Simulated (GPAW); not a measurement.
## Optical response of FeC2S2N2

Aim: the dielectric function of FeC2S2N2, and the optical constants that follow from it.

Main program and level: GPAW 26.7.0; DFT, LDA, plane-wave PAW (GPAW data sets), scalar-relativistic, RPA, optical limit.

## 1. Starting point

The structure is monoclinic, space group C2/m (No. 12). Conventional cell: a = 10.630 Å, b = 3.742 Å, c = 6.168 Å, α = 90.00°, β = 105.04°, γ = 90.00°. Nearest to Fe lie 2 N at 2.06 Å and 4 S at 2.57 Å. S has 1 C at 1.67 Å and 2 Fe at 2.57 Å nearest. Nearest to N lie 1 C at 1.18 Å and 1 Fe at 2.06 Å. Nearest to C lie 1 N at 1.18 Å and 1 S at 1.67 Å. Farther neighbours and most contacts between anions are not listed.

Structure file:

```
Fe S N C
1.0
     5.31500   -1.87100    0.00000
     5.31500    1.87100    0.00000
    -1.60035    0.00000    5.95677
Fe S N C
1 2 2 2
Direct
  0.00000 0.00000 0.00000
  0.38970 0.38970 0.73320
  0.61030 0.61030 0.26680
  0.14037 0.14037 0.82342
  0.85963 0.85963 0.17658
  0.24139 0.24139 0.77800
  0.75861 0.75861 0.22200
```

## 2. Ground state

The self-consistent density comes first; it also tells whether there is a gap, which decides the occupations and the need for a Drude term.

This step: DFT, LDA, plane-wave PAW (GPAW data sets), scalar-relativistic, ground state (GPAW 26.7.0).

gs.py reads:

```python
from ase import Atoms
from ase.dft.bandgap import bandgap
from gpaw import GPAW, PW, FermiDirac

atoms = Atoms(['Fe', 'S', 'S', 'N', 'N', 'C', 'C'],
              cell=[[5.315000000000, -1.871000000000, 0.000000000000],
                    [5.315000000000, 1.871000000000, 0.000000000000],
                    [-1.600346901600, 0.000000000000, 5.956770416500]],
              scaled_positions=[[0.000000000000, 0.000000000000, 0.000000000000],
                                [0.389700000000, 0.389700000000, 0.733200000000],
                                [0.610300000000, 0.610300000000, 0.266800000000],
                                [0.140370000000, 0.140370000000, 0.823420000000],
                                [0.859630000000, 0.859630000000, 0.176580000000],
                                [0.241390000000, 0.241390000000, 0.778000000000],
                                [0.758610000000, 0.758610000000, 0.222000000000]],
              pbc=[True, True, True])
atoms.set_initial_magnetic_moments([3.0, 0.0, 0.0, 0.0, 0.0, 0.0, 0.0])
atoms.calc = GPAW(mode=PW(400), xc='LDA', kpts={'size': (6, 6, 4), 'gamma': True},
                  occupations=FermiDirac(0.05), maxiter=150, txt='gs.txt')
print('energy (eV)', atoms.get_potential_energy())
print('Fermi level (eV)', atoms.calc.get_fermi_level())
print('valence electrons', atoms.calc.get_number_of_electrons())
print('gap (eV)', bandgap(atoms.calc, output=None)[0])
print('direct gap (eV)', bandgap(atoms.calc, direct=True, output=None)[0])
print('moments', atoms.get_magnetic_moments().round(3).tolist())
atoms.calc.write('gs.gpw')
```

Command:

```
$ OMP_NUM_THREADS=1 python gs.py
```

Numbers of over 12 decimals in the logs are rounded to 6 here.

Log:

```text
__  _  _
 | _ |_)|_||  |
 |__||  | ||/\| - 26.7.0

Versions:
  Python: 3.12.14
  ASE:    3.29.0
  Numpy:  2.5.5
  Scipy:  1.18.1
  Libxc:  7.0.0

Input parameters:
  mode=PW(ecut=400.0),
  kpts=MonkhorstPack(size=(6, 6, 4), gamma=True),
  maxiter=150,
  occupations=Occupations(name='fermi-dirac', width=0.05, fixmagmom=False),
  xc=XC(name='LDA')

Diagonalizing LCAO Hamiltonian
Converting LCAO to pw mode

       N
          C   S

                      S   C  N

       Fe

Atoms  # Å, Bohr magnetons
|   | symbol |        x |         y |        z |    initial magnetic moments |
| 0 |     Fe | 0.000000 |  0.000000 | 0.000000 | ( 0.0000,  0.0000,  3.0000) |
| 1 |      S | 2.969137 |  0.000000 | 4.367504 | ( 0.0000,  0.0000,  0.0000) |
| 2 |      S | 6.060516 |  0.000000 | 1.589266 | ( 0.0000,  0.0000,  0.0000) |
| 3 |      N | 0.174375 | -0.000000 | 4.904924 | ( 0.0000,  0.0000,  0.0000) |
| 4 |      N | 8.855278 | -0.000000 | 1.051847 | ( 0.0000,  0.0000,  0.0000) |
| 5 |      C | 1.320906 | -0.000000 | 4.634367 | ( 0.0000,  0.0000,  0.0000) |
| 6 |      C | 7.708747 |  0.000000 | 1.322403 | ( 0.0000,  0.0000,  0.0000) |

Unit cell  # Å
| periodic |         x |         y |        z |  lengths |     angles |
|      yes |  5.315000 | -1.871000 | 0.000000 | 5.634702 | 104.166374 |
|      yes |  5.315000 |  1.871000 | 0.000000 | 5.634702 | 104.166374 |
|      yes | -1.600347 |  0.000000 | 5.956770 | 6.168000 |  38.786439 |

Number of symmetries: 4
Symmetry operations  # r_c * U_cc + t_c -> r_c
|   | kind |            matrix            |
| 0 |  E   |  1, 0, 0,  0, 1, 0,  0, 0, 1 |
| 1 |  σ   |  0, 1, 0,  1, 0, 0,  0, 0, 1 |
| 2 |  C2  |  0,-1, 0, -1, 0, 0,  0, 0,-1 |
| 3 |  i   | -1, 0, 0,  0,-1, 0,  0, 0,-1 |

BZ-sampling:
  Number of BZ points: 144
  Number of IBZ points: 47

  Monkhorst-Pack size: [6, 6, 4]
  Monkhorst-Pack shift: [0.083333, 0.083333, 0.125]

K-points  # in reciprocal-cell coordinates
|     |                                coordinates |     weight |
|   0 | (  0.00000000,   0.00000000,   0.00000000) | 0.00694444 |
|   1 | (  0.00000000,   0.00000000,   0.25000000) | 0.01388889 |
|   2 | (  0.00000000,   0.00000000,   0.50000000) | 0.00694444 |
|   3 | (  0.16666667,  -0.16666667,   0.00000000) | 0.01388889 |
|   4 | (  0.16666667,  -0.16666667,   0.25000000) | 0.02777778 |
|   5 | (  0.16666667,  -0.16666667,   0.50000000) | 0.01388889 |
|   6 | (  0.16666667,   0.00000000,  -0.25000000) | 0.02777778 |
|   7 | (  0.16666667,   0.00000000,   0.00000000) | 0.02777778 |
|   8 | (  0.16666667,   0.00000000,   0.25000000) | 0.02777778 |
|   9 | (  0.16666667,   0.00000000,   0.50000000) | 0.02777778 |
| ... |                                            |            |
|  46 | (  0.50000000,   0.50000000,   0.50000000) | 0.00694444 |

Plane wave coefficients: 2166
Cutoff: 400.0 eV

Spin-components: 2 (collinear spins)
Bands:           29
Projectors:      36
Spin-degeneracy: 1
Datatype:        complex128

Parallelization:
  kpt:    1
  domain: 1
  band:   1

Density:
  Valence electrons: 38.0
  Components: 2
  Grid points: [27 27 30]
  Charge: 0.0  # |e|

Potential:
  Grid points: [27 27 30]

species:
  Fe:
    name:    Iron
    id:
    Z:       26.0
    valence: 8
    core:    18
    charge:  0.0  # [|e|]
    compensation charges:
      type: gauss
      rc: 0.33  # [Å]
      lmax: 2
    cutoffs:
      filter: 2.06  # [Å]
      core: 2.67  # [Å]
    projectors
    | kind |    occ | energy [eV] | rcut [Å] |
    |   4s |  2.000 |      -5.481 |    1.164 |
    |   4p |  0.000 |      -1.431 |    1.058 |
    |   3d |  6.000 |      -7.753 |    1.058 |
    |    s |        |      21.730 |    1.164 |
    |    p |        |      25.780 |    1.058 |
    |    d |        |      19.459 |    1.058 |

    Using partial waves for Fe as LCAO basis

  S:
    name:    Sulfur
    id:
    Z:       16.0
    valence: 6
    core:    10
    charge:  0.0  # [|e|]
    compensation charges:
      type: gauss
      rc: 0.24  # [Å]
      lmax: 2
    cutoffs:
      filter: 1.77  # [Å]
      core: 1.66  # [Å]
    projectors
    | kind |    occ | energy [eV] | rcut [Å] |
    |   3s |  2.000 |     -17.278 |    0.974 |
    |   3p |  4.000 |      -7.106 |    0.979 |
    |    s |        |       9.933 |    0.974 |
    |    p |        |      20.105 |    0.979 |
    |    d |        |       0.000 |    0.900 |

    Using partial waves for S as LCAO basis

  N:
    name:    Nitrogen
    id:
    Z:       7.0
    valence: 5
    core:    2
    charge:  0.0  # [|e|]
    compensation charges:
      type: gauss
      rc: 0.18  # [Å]
      lmax: 2
    cutoffs:
      filter: 1.11  # [Å]
      core: 0.96  # [Å]
    projectors
    | kind |    occ | energy [eV] | rcut [Å] |
    |   2s |  2.000 |     -18.420 |    0.603 |
    |   2p |  3.000 |      -7.237 |    0.529 |
    |    s |        |       8.791 |    0.603 |
    |    p |        |      19.974 |    0.529 |
    |    d |        |       0.000 |    0.577 |

    Using partial waves for N as LCAO basis

  C:
    name:    Carbon
    id:
    Z:       6.0
    valence: 4
    core:    2
    charge:  0.0  # [|e|]
    compensation charges:
      type: gauss
      rc: 0.20  # [Å]
      lmax: 2
    cutoffs:
      filter: 1.14  # [Å]
      core: 1.14  # [Å]
    projectors
    | kind |    occ | energy [eV] | rcut [Å] |
    |   2s |  2.000 |     -13.639 |    0.635 |
    |   2p |  2.000 |      -5.414 |    0.635 |
    |    s |        |      13.573 |    0.635 |
    |    p |        |      21.797 |    0.635 |
    |    d |        |       0.000 |    0.635 |

    Using partial waves for C as LCAO basis

Reference energy: -61186.461220  # eV

eigensolver:
  PPCG
  Converge bands: occupied
  niter=2

density mixing:
  MSR1-Mixer
  Pratt-step length: 0.05
  Maximum mixing coefficient: 0.75
  Old densities: 10
  SVD Regularization: 0.005
  Good broyden scale: 1.0
  Trust region scale: 1.0
  Backstep threshold: 4.0
  History deletion threshold: 6.0
  Fourier metric: weight=20.0, sigma=0.015

occupation numbers:
  Fermi-Dirac:
    width: 0.0500  # eV

poisson solver:
  ecut: 3200.0  # eV

xc functional:
  name: None

convergence criteria:
- Maximum [total energy] change in last 3 cyles: 0.0005 eV / valence electron
- Maximum integral of absolute [dens]ity change: 0.0001 electrons / valence electron
- Maximum integral of absolute [eigenst]ate change: 4e-08 eV^2 / valence electron
maximum number of iterations: 150

SCF iterations
|iter     |      energy | eigst |  dens |  magmom |
|iter:   1||  -53.824363 | +0.57 |       |  +3.0016|
|iter:   2||  -53.294262 | -1.21 | -0.86 |  +3.0365|
|iter:   3||  -53.490195 | -0.77 | -0.89 |  +3.8095|
|iter:   4||  -53.165906 | -0.44 | -0.75 |  +3.3139|
|iter:   5||  -51.447432 | -1.05 | -1.01 |  +3.4103|
|iter:   6||  -51.270232 | -1.85 | -1.30 |  +3.5191|
|iter:   7||  -51.235350 | -2.45 | -1.47 |  +3.7034|
|iter:   8||  -51.240772 | -3.16 | -1.75 |  +3.8716|
|iter:   9||  -51.242674c| -3.78 | -2.09 |  +3.9570|
|iter:  10||  -51.242736c| -4.44 | -2.48 |  +3.9767|
|iter:  11||  -51.242666c| -5.07 | -2.73 |  +3.9809|
|iter:  12||  -51.242588c| -5.05 | -2.93 |  +3.9913|
|iter:  13||  -51.242573c| -5.82 | -3.37 |  +3.9968|
|iter:  14||  -51.242567c| -6.45 | -3.82 |  +3.9991|
|iter:  15||  -51.242567c| -7.51c| -4.53c|  +3.9995|

Converged in 15 steps
SCF loop duration: 227.657 s (15.177 s/step)
Energy contributions relative to reference atoms: (reference = -61186.461220)

Energy contributions:
  Kinetic:          30.269410
  Coulomb:         -30.729168
  Zero:              0.118544
  External:          0.000000
  Xc:              -50.886044
  Entropy:          -0.030620
  Spinorbit:         0.000000
  ----------------------------
  Free energy:     -51.257877
  Extrapolated:    -51.242567

dipole moment: (-21.977874, -0.000000, -14.498580)  # |e|*Ang

Total magnetic moment: (0.000000, 0.000000, 3.999495)

Local magnetic moments
|        x |        y |        z |
| 0.000000 | 0.000000 | 3.297827 |  # Fe   0
| 0.000000 | 0.000000 | 0.100062 |  # S    1
| 0.000000 | 0.000000 | 0.100062 |  # S    2
| 0.000000 | 0.000000 | 0.037522 |  # N    3
| 0.000000 | 0.000000 | 0.037522 |  # N    4
| 0.000000 | 0.000000 | 0.004397 |  # C    5
| 0.000000 | 0.000000 | 0.004397 |  # C    6

Fermi level: 2.969
Eigenvalues  # (at kpt = [0.000, 0.000, 0.000])
| band index |      eig [eV] | occ [0-1] |      eig [eV] | occ [0-1] |
|          0 |       -15.842 |     1.000 |       -15.746 |     1.000 |
|        ... |               |           |               |           |
|         11 |        -1.251 |     1.000 |        -1.157 |     1.000 |
|         12 |        -0.942 |     1.000 |         0.282 |     1.000 |
|         13 |        -0.531 |     1.000 |         0.456 |     1.000 |
|         14 |         0.095 |     1.000 |         0.834 |     1.000 |
|         15 |         0.434 |     1.000 |         0.958 |     1.000 |
|         16 |         0.482 |     1.000 |         2.821 |     0.951 |
|         17 |         0.629 |     1.000 |         3.126 |     0.042 |
|         18 |         0.774 |     1.000 |         3.195 |     0.011 |
|         19 |         2.537 |     1.000 |         4.320 |     0.000 |
|         20 |         2.575 |     1.000 |         4.873 |     0.000 |
|         21 |         5.545 |     0.000 |         6.025 |     0.000 |
|         22 |         5.930 |     0.000 |         6.059 |     0.000 |
|         23 |         6.428 |     0.000 |         6.584 |     0.000 |
|         24 |         7.464 |     0.000 |         7.557 |     0.000 |
|         25 |         7.508 |     0.000 |         7.592 |     0.000 |
|         26 |         8.042 |     0.000 |         8.263 |     0.000 |
|        ... |               |           |               |           |
|         28 |         8.609 |     0.000 |         8.979 |     0.000 |

No gap
No difference between direct/indirect transitions

--- standard output ---
energy (eV) -51.242567
Fermi level (eV) 2.969058
valence electrons 38.0
gap (eV) 0.0
direct gap (eV) 0.0
moments [3.298, 0.1, 0.1, 0.038, 0.038, 0.004, 0.004]
```

Run time: 3.9 min. Hardware: 1 thread of Arm Neoverse V1, shared host; peak memory 0.31 GiB.

This step gave:

| Property | Result |
| --- | --- |
| energy | -51.2426 eV |
| Fermi energy | 2.969 eV |
| electrons | 38 |
| site moments | 3.298, 0.1, 0.1, 0.038, 0.038, 0.004, 0.004 μB |

There are states at the Fermi level within the smearing, so the occupations stay smeared and the carriers get a Drude term.

## 3. Bands for the response

At the fixed density, many empty bands are solved on the mesh of the response, since the spectrum sums over them.

This step: DFT, LDA, plane-wave PAW (GPAW data sets), scalar-relativistic, bands at fixed density (GPAW 26.7.0).

nscf.py reads:

```python
from ase.dft.bandgap import bandgap
from gpaw import GPAW, FermiDirac

calc = GPAW('gs.gpw').fixed_density(kpts={'size': (8, 8, 6), 'gamma': True}, nbands=64, convergence={'bands': 58},
                                    occupations=FermiDirac(0.05), txt='nscf.txt')
print('gap (eV)', bandgap(calc, output=None)[0])
print('direct gap (eV)', bandgap(calc, direct=True, output=None)[0])
print('top band over the Fermi level (eV)', min(calc.get_eigenvalues(kpt=k)[57] for k in range(len(calc.get_ibz_k_points()))) - calc.get_fermi_level())
calc.write('full.gpw', mode='all')
```

Command:

```
$ OMP_NUM_THREADS=1 python nscf.py
```

Log:

```text
Diagonalizing LCAO Hamiltonian
Converting LCAO to pw mode
convergence criteria:
- Maximum integral of absolute [eigenst]ate change: 4e-08 eV^2 / valence electron
maximum number of iterations: 150

SCF iterations
|iter     |      energy | eigst |  dens |  magmom |
|iter:   1||             | +3.21 |       |  +3.9995|
|iter:   2||             | +2.16 |       |  +3.9995|
|iter:   3||             | +1.52 |       |  +3.9995|
|iter:   4||             | +0.66 |       |  +3.9995|
|iter:   5||             | -0.53 |       |  +3.9995|
|iter:   6||             | -1.54 |       |  +3.9995|
|iter:   7||             | -2.31 |       |  +3.9995|
|iter:   8||             | -3.15 |       |  +3.9995|
|iter:   9||             | -3.85 |       |  +3.9995|
|iter:  10||             | -4.63 |       |  +3.9995|
|iter:  11||             | -5.30 |       |  +3.9995|
|iter:  12||             | -6.02 |       |  +3.9995|
|iter:  13||             | -6.66 |       |  +3.9995|
|iter:  14||             | -7.14 |       |  +3.9995|
|iter:  15||             | -7.41c|       |  +3.9995|
SCF steps: 15
  __  _  _
 | _ |_)|_||  |
 |__||  | ||/\| - 26.7.0

Versions:
  Python: 3.12.14
  ASE:    3.29.0
  Numpy:  2.5.5
  Scipy:  1.18.1
  Libxc:  7.0.0

Input parameters:
  mode=PW(ecut=400.0),
  convergence={'bands': 58},
  gpts=array([27, 27, 30]),
  kpts=MonkhorstPack(size=(8, 8, 6), gamma=True),
  maxiter=150,
  nbands=64,
  occupations=Occupations(name='fermi-dirac', width=0.05, fixmagmom=False),
  parallel={},
  xc=XC(name='LDA')

--- standard output ---
gap (eV) 0.0
direct gap (eV) 0.0
top band over the Fermi level (eV) 19.725845
```

Elapsed: 19 min, on 1 thread; peak memory 0.83 GiB.

(Continued in part 2 of 2.)

[Machine, clock and banner lines and Python warnings are left out of the logs.]

[Logs are printed without paths, hosts, clocks, repeated set-up lines and the standing remarks that a program may print on its own settings, such as how far it seeks lower states.]

[Hosts, paths, dates, database ids (printed as entryN), source tags and the programs' standing remarks are cut or masked in the printed files.]
